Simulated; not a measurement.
# Magnetic state of KCrO2 from several starts

A self-consistent run ends on one state, which hangs on the start. Several orders of KCrO2 are therefore started and their energies compared.

Method: PBE with U = 2.1 eV on Cr d; plane-wave spin-polarised DFT, collinear, default PAW files, self-consistent single point.

Report form: the programs' logs are mostly left out.

### 1. The starting structure

It takes space group P6_3/mmc (No. 194, hexagonal). Conventional cell: a = 3.060 Å, b = 3.060 Å, c = 11.863 Å, α = 90.00°, β = 90.00°, γ = 120.00°. K has 6 O at 2.64 Å nearest. Nearest to Cr lie 6 O at 2.04 Å. Nearest to O lie 3 Cr at 2.04 Å and 3 K at 2.64 Å. Farther neighbours and most contacts between anions are not listed.

### 2. Order 1, typed as ferro ++

The first start has every moment pointing the same way.

input.yaml

```yaml
crystal:
  lattice:
    - [3.0601544397, 0.0, 0.0]
    - [-1.5300772198, 2.6501714843, 0.0]
    - [0.0, 0.0, 11.86256845]
  atoms:
    - { symbol: K, position: [0.33333333, 0.66666667, 0.25] }
    - { symbol: K, position: [0.66666667, 0.33333333, 0.75] }
    - { symbol: Cr, position: [0.0, 0.0, 0.5], spin: 3.0 }
    - { symbol: Cr, position: [0.0, 0.0, 0.0], spin: 3.0 }
    - { symbol: O, position: [0.33333333, 0.66666667, 0.91480336] }
    - { symbol: O, position: [0.66666667, 0.33333333, 0.08519664] }
    - { symbol: O, position: [0.66666667, 0.33333333, 0.41480336] }
    - { symbol: O, position: [0.33333333, 0.66666667, 0.58519664] }
magnetization:
  spin_polarized: true
kpoints:
  mp_grid: { grid: [8, 8, 2] }
hamiltonian:
  xc: pbe
  hubbard:
    sites: [{ species: Cr, l: d, u_eff: 2.1 }]
    projectors: ortho-atomic
scf:
  occupations: { method: fermi_dirac, width: 0.1 }
checkpoint:
  write: ground.run
  compress: false
  write_wavefunctions: false
  write_every: 100000
```

Command:

```sh
dft run input.yaml --threads 4 --pin off --max-ram 8192MiB --backend cpu --events-out ev --progress --plain --runs-dir out
```

The job ended after 4.3 s (4 threads of Arm Neoverse V1, shared host; peak memory 0.52 GiB; 16 s of CPU time).

Site moment by atom:

```tsv
atom	site moment (μB)
K1	0.00
K2	0.00
Cr3	2.50
Cr4	2.50
O5	-0.02
O6	-0.02
O7	-0.02
O8	-0.02
```

The run ends ferromagnetic, with moments up to 2.50 μB.

### 3. Start 2: antiferro q=(0,1/2,0) +−+−

Wavevectors q are in fractions of the reciprocal vectors of the first cell as typed.

Now an order with opposed moments, at the same cutoff and smearing.

To compare like with like, the orbital state of the lowest run so far is carried over.

The cell is doubled to 16 atoms to hold this order.

input.yaml

```yaml
crystal:
  lattice:
    - [3.0601544397, 0.0, 0.0]
    - [-3.0601544396, 5.3003429686, 0.0]
    - [0.0, 0.0, 11.86256845]
  atoms:
    - { symbol: K, position: [0.33333333, 0.333333335, 0.25] }
    - { symbol: K, position: [0.33333333, 0.833333335, 0.25] }
    - { symbol: K, position: [0.66666667, 0.166666665, 0.75] }
    - { symbol: K, position: [0.66666667, 0.666666665, 0.75] }
    - { symbol: Cr, position: [0.0, 0.0, 0.5], spin: 3.0 }
    - { symbol: Cr, position: [0.0, 0.5, 0.5], spin: -3.0 }
    - { symbol: Cr, position: [0.0, 0.0, 0.0], spin: 3.0 }
    - { symbol: Cr, position: [0.0, 0.5, 0.0], spin: -3.0 }
    - { symbol: O, position: [0.33333333, 0.333333335, 0.91480336] }
    - { symbol: O, position: [0.33333333, 0.833333335, 0.91480336] }
    - { symbol: O, position: [0.66666667, 0.166666665, 0.08519664] }
    - { symbol: O, position: [0.66666667, 0.666666665, 0.08519664] }
    - { symbol: O, position: [0.66666667, 0.166666665, 0.41480336] }
    - { symbol: O, position: [0.66666667, 0.666666665, 0.41480336] }
    - { symbol: O, position: [0.33333333, 0.333333335, 0.58519664] }
    - { symbol: O, position: [0.33333333, 0.833333335, 0.58519664] }
magnetization:
  spin_polarized: true
kpoints:
  mp_grid: { grid: [8, 4, 2] }
hamiltonian:
  xc: pbe
  hubbard:
    occupation_matrices:
      a2_more:
        matrix:
          - [0.9874, 0.0, 0.0, 0.0, 0.0]
          - [0.0, 0.6027, 0.0, 0.0, -0.316]
          - [0.0, 0.0, 0.6027, -0.316, 0.0]
          - [0.0, 0.0, -0.316, 0.7276, 0.0]
          - [0.0, -0.316, 0.0, 0.0, 0.7276]
      a2_less:
        matrix:
          - [0.0832, 0.0, 0.0, 0.0, 0.0]
          - [0.0, 0.1718, 0.0, 0.0, 0.0734]
          - [0.0, 0.0, 0.1718, 0.0734, 0.0]
          - [0.0, 0.0, 0.0734, 0.1506, 0.0]
          - [0.0, 0.0734, 0.0, 0.0, 0.1506]
      a3_more:
        matrix:
          - [0.9874, 0.0, 0.0, 0.0, 0.0]
          - [0.0, 0.6027, 0.0, 0.0, 0.316]
          - [0.0, 0.0, 0.6027, 0.316, 0.0]
          - [0.0, 0.0, 0.316, 0.7276, 0.0]
          - [0.0, 0.316, 0.0, 0.0, 0.7276]
      a3_less:
        matrix:
          - [0.0832, 0.0, 0.0, 0.0, 0.0]
          - [0.0, 0.1718, 0.0, 0.0, -0.0734]
          - [0.0, 0.0, 0.1718, -0.0734, 0.0]
          - [0.0, 0.0, -0.0734, 0.1506, 0.0]
          - [0.0, -0.0734, 0.0, 0.0, 0.1506]
    sites:
      - { site: 4, l: d, u_eff: 2.1, starting_ns: [{ spin: up, occupation_matrix: a2_more }, { spin: down, occupation_matrix: a2_less }] }
      - { site: 5, l: d, u_eff: 2.1, starting_ns: [{ spin: up, occupation_matrix: a2_less }, { spin: down, occupation_matrix: a2_more }] }
      - { site: 6, l: d, u_eff: 2.1, starting_ns: [{ spin: up, occupation_matrix: a3_more }, { spin: down, occupation_matrix: a3_less }] }
      - { site: 7, l: d, u_eff: 2.1, starting_ns: [{ spin: up, occupation_matrix: a3_less }, { spin: down, occupation_matrix: a3_more }] }
    projectors: ortho-atomic
scf:
  occupations: { method: fermi_dirac, width: 0.1 }
  lower_state_search: "off"
checkpoint:
  write: ground.run
  compress: false
  write_wavefunctions: false
  write_every: 100000
output:
  write_density: true
  write_potential: true
  elf: true
  volumetric_format: npy
```

The job ended after 27 s (4 threads; peak memory 1.3 GiB; 1.7 min of CPU time).

Site moment by atom:

```tsv
atom	site moment (μB)
K1	0.00
K2	0.00
K3	0.00
K4	0.00
Cr5	2.45
Cr6	-2.45
Cr7	2.45
Cr8	-2.45
O9	0.00
O10	0.00
O11	0.00
O12	0.00
O13	0.00
O14	0.00
O15	0.00
O16	0.00
```

The run ends antiferromagnetic, with moments up to 2.45 μB.

### 4. Order 3, typed as antiferro +−

A self-consistent run from these starting moments shows which magnetic state they lead to.

To compare like with like, the orbital state of the lowest run so far is carried over.

input.yaml

```yaml
crystal:
  lattice:
    - [3.0601544397, 0.0, 0.0]
    - [-1.5300772198, 2.6501714843, 0.0]
    - [0.0, 0.0, 11.86256845]
  atoms:
    - { symbol: K, position: [0.33333333, 0.66666667, 0.25] }
    - { symbol: K, position: [0.66666667, 0.33333333, 0.75] }
    - { symbol: Cr, position: [0.0, 0.0, 0.5], spin: 3.0 }
    - { symbol: Cr, position: [0.0, 0.0, 0.0], spin: -3.0 }
    - { symbol: O, position: [0.33333333, 0.66666667, 0.91480336] }
    - { symbol: O, position: [0.66666667, 0.33333333, 0.08519664] }
    - { symbol: O, position: [0.66666667, 0.33333333, 0.41480336] }
    - { symbol: O, position: [0.33333333, 0.66666667, 0.58519664] }
magnetization:
  spin_polarized: true
kpoints:
  mp_grid: { grid: [8, 8, 2] }
hamiltonian:
  xc: pbe
  hubbard:
    occupation_matrices:
      a2_more:
        matrix:
          - [0.986, 0.0, -0.0019, -0.0012, 0.0]
          - [0.0, 0.6029, 0.0, 0.0, -0.3256]
          - [-0.0019, 0.0, 0.6042, -0.3164, 0.0]
          - [-0.0012, 0.0, -0.3164, 0.7246, 0.0]
          - [0.0, -0.3256, 0.0, 0.0, 0.7076]
      a2_less:
        matrix:
          - [0.09, 0.0, 0.0015, -0.0018, 0.0]
          - [0.0, 0.1838, 0.0, 0.0, 0.0785]
          - [0.0015, 0.0, 0.177, 0.0741, 0.0]
          - [-0.0018, 0.0, 0.0741, 0.1513, 0.0]
          - [0.0, 0.0785, 0.0, 0.0, 0.1519]
      a3_more:
        matrix:
          - [0.986, 0.0, 0.0019, -0.0012, 0.0]
          - [0.0, 0.6029, 0.0, 0.0, 0.3256]
          - [0.0019, 0.0, 0.6042, 0.3164, 0.0]
          - [-0.0012, 0.0, 0.3164, 0.7246, 0.0]
          - [0.0, 0.3256, 0.0, 0.0, 0.7076]
      a3_less:
        matrix:
          - [0.09, 0.0, -0.0015, -0.0018, 0.0]
          - [0.0, 0.1838, 0.0, 0.0, -0.0785]
          - [-0.0015, 0.0, 0.177, -0.0741, 0.0]
          - [-0.0018, 0.0, -0.0741, 0.1513, 0.0]
          - [0.0, -0.0785, 0.0, 0.0, 0.1519]
    sites:
      - { site: 2, l: d, u_eff: 2.1, starting_ns: [{ spin: up, occupation_matrix: a2_more }, { spin: down, occupation_matrix: a2_less }] }
      - { site: 3, l: d, u_eff: 2.1, starting_ns: [{ spin: up, occupation_matrix: a3_less }, { spin: down, occupation_matrix: a3_more }] }
    projectors: ortho-atomic
scf:
  occupations: { method: fermi_dirac, width: 0.1 }
  lower_state_search: "off"
checkpoint:
  write: ground.run
  compress: false
  write_wavefunctions: false
  write_every: 100000
```

It took 8.5 s on 4 threads; peak memory 0.66 GiB.

Site moment by atom:

```tsv
atom	site moment (μB)
K1	0.00
K2	0.00
Cr3	2.50
Cr4	-2.50
O5	0.02
O6	0.02
O7	-0.02
O8	-0.02
```

The run ends antiferromagnetic, with moments up to 2.50 μB, 0.0862 meV an atom below the first run in free energy.

### 5. Run 4 (antiferro q=(0,1/2,0) +−−+)

The shells start from the occupation matrices of the lowest run so far, in the hope that the orders share one orbital state.

The cell is doubled to 16 atoms to hold this order.

input.yaml

```yaml
crystal:
  lattice:
    - [3.0601544397, 0.0, 0.0]
    - [-3.0601544396, 5.3003429686, 0.0]
    - [0.0, 0.0, 11.86256845]
  atoms:
    - { symbol: K, position: [0.33333333, 0.333333335, 0.25] }
    - { symbol: K, position: [0.33333333, 0.833333335, 0.25] }
    - { symbol: K, position: [0.66666667, 0.166666665, 0.75] }
    - { symbol: K, position: [0.66666667, 0.666666665, 0.75] }
    - { symbol: Cr, position: [0.0, 0.0, 0.5], spin: 3.0 }
    - { symbol: Cr, position: [0.0, 0.5, 0.5], spin: -3.0 }
    - { symbol: Cr, position: [0.0, 0.0, 0.0], spin: -3.0 }
    - { symbol: Cr, position: [0.0, 0.5, 0.0], spin: 3.0 }
    - { symbol: O, position: [0.33333333, 0.333333335, 0.91480336] }
    - { symbol: O, position: [0.33333333, 0.833333335, 0.91480336] }
    - { symbol: O, position: [0.66666667, 0.166666665, 0.08519664] }
    - { symbol: O, position: [0.66666667, 0.666666665, 0.08519664] }
    - { symbol: O, position: [0.66666667, 0.166666665, 0.41480336] }
    - { symbol: O, position: [0.66666667, 0.666666665, 0.41480336] }
    - { symbol: O, position: [0.33333333, 0.333333335, 0.58519664] }
    - { symbol: O, position: [0.33333333, 0.833333335, 0.58519664] }
magnetization:
  spin_polarized: true
kpoints:
  mp_grid: { grid: [8, 4, 2] }
hamiltonian:
  xc: pbe
  hubbard:
    occupation_matrices:
      a2_more:
        matrix:
          - [0.9874, 0.0, 0.0, 0.0, 0.0]
          - [0.0, 0.6026, 0.0, 0.0, -0.316]
          - [0.0, 0.0, 0.6026, -0.316, 0.0]
          - [0.0, 0.0, -0.316, 0.7276, 0.0]
          - [0.0, -0.316, 0.0, 0.0, 0.7276]
      a2_less:
        matrix:
          - [0.0833, 0.0, 0.0, 0.0, 0.0]
          - [0.0, 0.1718, 0.0, 0.0, 0.0734]
          - [0.0, 0.0, 0.1718, 0.0734, 0.0]
          - [0.0, 0.0, 0.0734, 0.1506, 0.0]
          - [0.0, 0.0734, 0.0, 0.0, 0.1506]
      a3_more:
        matrix:
          - [0.9874, 0.0, 0.0, 0.0, 0.0]
          - [0.0, 0.6026, 0.0, 0.0, 0.316]
          - [0.0, 0.0, 0.6026, 0.316, 0.0]
          - [0.0, 0.0, 0.316, 0.7276, 0.0]
          - [0.0, 0.316, 0.0, 0.0, 0.7276]
      a3_less:
        matrix:
          - [0.0833, 0.0, 0.0, 0.0, 0.0]
          - [0.0, 0.1718, 0.0, 0.0, -0.0734]
          - [0.0, 0.0, 0.1718, -0.0734, 0.0]
          - [0.0, 0.0, -0.0734, 0.1506, 0.0]
          - [0.0, -0.0734, 0.0, 0.0, 0.1506]
    sites:
      - { site: 4, l: d, u_eff: 2.1, starting_ns: [{ spin: up, occupation_matrix: a2_more }, { spin: down, occupation_matrix: a2_less }] }
      - { site: 5, l: d, u_eff: 2.1, starting_ns: [{ spin: up, occupation_matrix: a2_less }, { spin: down, occupation_matrix: a2_more }] }
      - { site: 6, l: d, u_eff: 2.1, starting_ns: [{ spin: up, occupation_matrix: a3_less }, { spin: down, occupation_matrix: a3_more }] }
      - { site: 7, l: d, u_eff: 2.1, starting_ns: [{ spin: up, occupation_matrix: a3_more }, { spin: down, occupation_matrix: a3_less }] }
    projectors: ortho-atomic
scf:
  occupations: { method: fermi_dirac, width: 0.1 }
  lower_state_search: "off"
checkpoint:
  write: ground.run
  compress: false
  write_wavefunctions: false
  write_every: 100000
```

The job ended after 24 s (4 threads; peak memory 1.3 GiB; 96 s of CPU time).

The run ends antiferromagnetic, with moments up to 2.45 μB.

### 6. Order 5, typed as antiferro q=(0,0,1/2) +−+−

To compare like with like, the orbital state of the lowest run so far is carried over.

The cell is doubled to 16 atoms to hold this order.

This run holds the same structure in another cell (b 6.120 → 3.060 Å, c 11.863 → 23.725 Å).

input.yaml

```yaml
crystal:
  lattice:
    - [3.0601544397, 0.0, 0.0]
    - [-1.5300772198, 2.6501714843, 0.0]
    - [0.0, 0.0, 23.7251369]
  atoms:
    - { symbol: K, position: [0.33333333, 0.66666667, 0.125] }
    - { symbol: K, position: [0.33333333, 0.66666667, 0.625] }
    - { symbol: K, position: [0.66666667, 0.33333333, 0.375] }
    - { symbol: K, position: [0.66666667, 0.33333333, 0.875] }
    - { symbol: Cr, position: [0.0, 0.0, 0.25], spin: 3.0 }
    - { symbol: Cr, position: [0.0, 0.0, 0.75], spin: -3.0 }
    - { symbol: Cr, position: [0.0, 0.0, 0.0], spin: 3.0 }
    - { symbol: Cr, position: [0.0, 0.0, 0.5], spin: -3.0 }
    - { symbol: O, position: [0.33333333, 0.66666667, 0.45740168] }
    - { symbol: O, position: [0.33333333, 0.66666667, 0.95740168] }
    - { symbol: O, position: [0.66666667, 0.33333333, 0.04259832] }
    - { symbol: O, position: [0.66666667, 0.33333333, 0.54259832] }
    - { symbol: O, position: [0.66666667, 0.33333333, 0.20740168] }
    - { symbol: O, position: [0.66666667, 0.33333333, 0.70740168] }
    - { symbol: O, position: [0.33333333, 0.66666667, 0.29259832] }
    - { symbol: O, position: [0.33333333, 0.66666667, 0.79259832] }
magnetization:
  spin_polarized: true
kpoints:
  mp_grid: { grid: [8, 8, 1] }
hamiltonian:
  xc: pbe
  hubbard:
    occupation_matrices:
      a2_more:
        matrix:
          - [0.9874, 0.0, 0.0, 0.0, 0.0]
          - [0.0, 0.6026, 0.0, 0.0, -0.316]
          - [0.0, 0.0, 0.6026, -0.316, 0.0]
          - [0.0, 0.0, -0.316, 0.7276, 0.0]
          - [0.0, -0.316, 0.0, 0.0, 0.7276]
      a2_less:
        matrix:
          - [0.0833, 0.0, 0.0, 0.0, 0.0]
          - [0.0, 0.1718, 0.0, 0.0, 0.0734]
          - [0.0, 0.0, 0.1718, 0.0734, 0.0]
          - [0.0, 0.0, 0.0734, 0.1506, 0.0]
          - [0.0, 0.0734, 0.0, 0.0, 0.1506]
      a3_more:
        matrix:
          - [0.9874, 0.0, 0.0, 0.0, 0.0]
          - [0.0, 0.6026, 0.0, 0.0, 0.316]
          - [0.0, 0.0, 0.6026, 0.316, 0.0]
          - [0.0, 0.0, 0.316, 0.7276, 0.0]
          - [0.0, 0.316, 0.0, 0.0, 0.7276]
      a3_less:
        matrix:
          - [0.0833, 0.0, 0.0, 0.0, 0.0]
          - [0.0, 0.1718, 0.0, 0.0, -0.0734]
          - [0.0, 0.0, 0.1718, -0.0734, 0.0]
          - [0.0, 0.0, -0.0734, 0.1506, 0.0]
          - [0.0, -0.0734, 0.0, 0.0, 0.1506]
    sites:
      - { site: 4, l: d, u_eff: 2.1, starting_ns: [{ spin: up, occupation_matrix: a2_more }, { spin: down, occupation_matrix: a2_less }] }
      - { site: 5, l: d, u_eff: 2.1, starting_ns: [{ spin: up, occupation_matrix: a2_less }, { spin: down, occupation_matrix: a2_more }] }
      - { site: 6, l: d, u_eff: 2.1, starting_ns: [{ spin: up, occupation_matrix: a3_more }, { spin: down, occupation_matrix: a3_less }] }
      - { site: 7, l: d, u_eff: 2.1, starting_ns: [{ spin: up, occupation_matrix: a3_less }, { spin: down, occupation_matrix: a3_more }] }
    projectors: ortho-atomic
scf:
  occupations: { method: fermi_dirac, width: 0.1 }
  lower_state_search: "off"
checkpoint:
  write: ground.run
  compress: false
  write_wavefunctions: false
  write_every: 100000
```

Elapsed: 8.7 s, on 4 threads; peak memory 0.81 GiB; 33 s of CPU time.

The run ends antiferromagnetic, with moments up to 2.50 μB.

### 7. Order 6, typed as antiferro q=(0,1/2,1/2) +−+−

The shells start from the occupation matrices of the lowest run so far, in the hope that the orders share one orbital state.

The cell is doubled to 16 atoms to hold this order.

This run holds the same structure in another cell (b 3.060 → 6.120 Å, c 23.725 → 12.251 Å, α 90.0 → 75.5°, β 90.0 → 97.2°).

input.yaml, the sections that differ from step 6:

```yaml
crystal:
  lattice:
    - [3.0601544397, 0.0, 0.0]
    - [-3.0601544396, 5.3003429686, 0.0]
    - [-1.5300772198, 2.6501714843, 11.86256845]
  atoms:
    - { symbol: K, position: [0.33333333, 0.208333335, 0.25] }
    - { symbol: K, position: [0.33333333, 0.708333335, 0.25] }
    - { symbol: K, position: [0.66666667, 0.791666665, 0.75] }
    - { symbol: K, position: [0.66666667, 0.291666665, 0.75] }
    - { symbol: Cr, position: [0.0, 0.75, 0.5], spin: 3.0 }
    - { symbol: Cr, position: [0.0, 0.25, 0.5], spin: -3.0 }
    - { symbol: Cr, position: [0.0, 0.0, 0.0], spin: 3.0 }
    - { symbol: Cr, position: [0.0, 0.5, 0.0], spin: -3.0 }
    - { symbol: O, position: [0.33333333, 0.875931655, 0.91480336] }
    - { symbol: O, position: [0.33333333, 0.375931655, 0.91480336] }
    - { symbol: O, position: [0.66666667, 0.124068345, 0.08519664] }
    - { symbol: O, position: [0.66666667, 0.624068345, 0.08519664] }
    - { symbol: O, position: [0.66666667, 0.959264985, 0.41480336] }
    - { symbol: O, position: [0.66666667, 0.459264985, 0.41480336] }
    - { symbol: O, position: [0.33333333, 0.040735015, 0.58519664] }
    - { symbol: O, position: [0.33333333, 0.540735015, 0.58519664] }
kpoints:
  mp_grid: { grid: [8, 8, 8] }
# magnetization, hamiltonian, scf, checkpoint: as in step 6
```

Run time: 2.8 min. Hardware: 4 threads; peak memory 2.8 GiB; 10 min of CPU time.

The run ends antiferromagnetic, with moments up to 2.45 μB, 0.0785 meV an atom below the first run in free energy.

(Continued in part 2 of 2.)

[Logs and program files are shortened in this print: banners, set-up blocks, solver, clock and traceback lines can be left out without a mark of their own.]

[Logs are printed without paths, hosts, clocks, repeated set-up lines and the standing remarks that a program may print on its own settings, such as how far it seeks lower states.]

[Hosts, paths, dates, database ids (printed as entryN), source tags and the programs' standing remarks are cut or masked in the printed files.]

[Where a cell is said to come from a database of computed structures, the database is the Materials Project.]
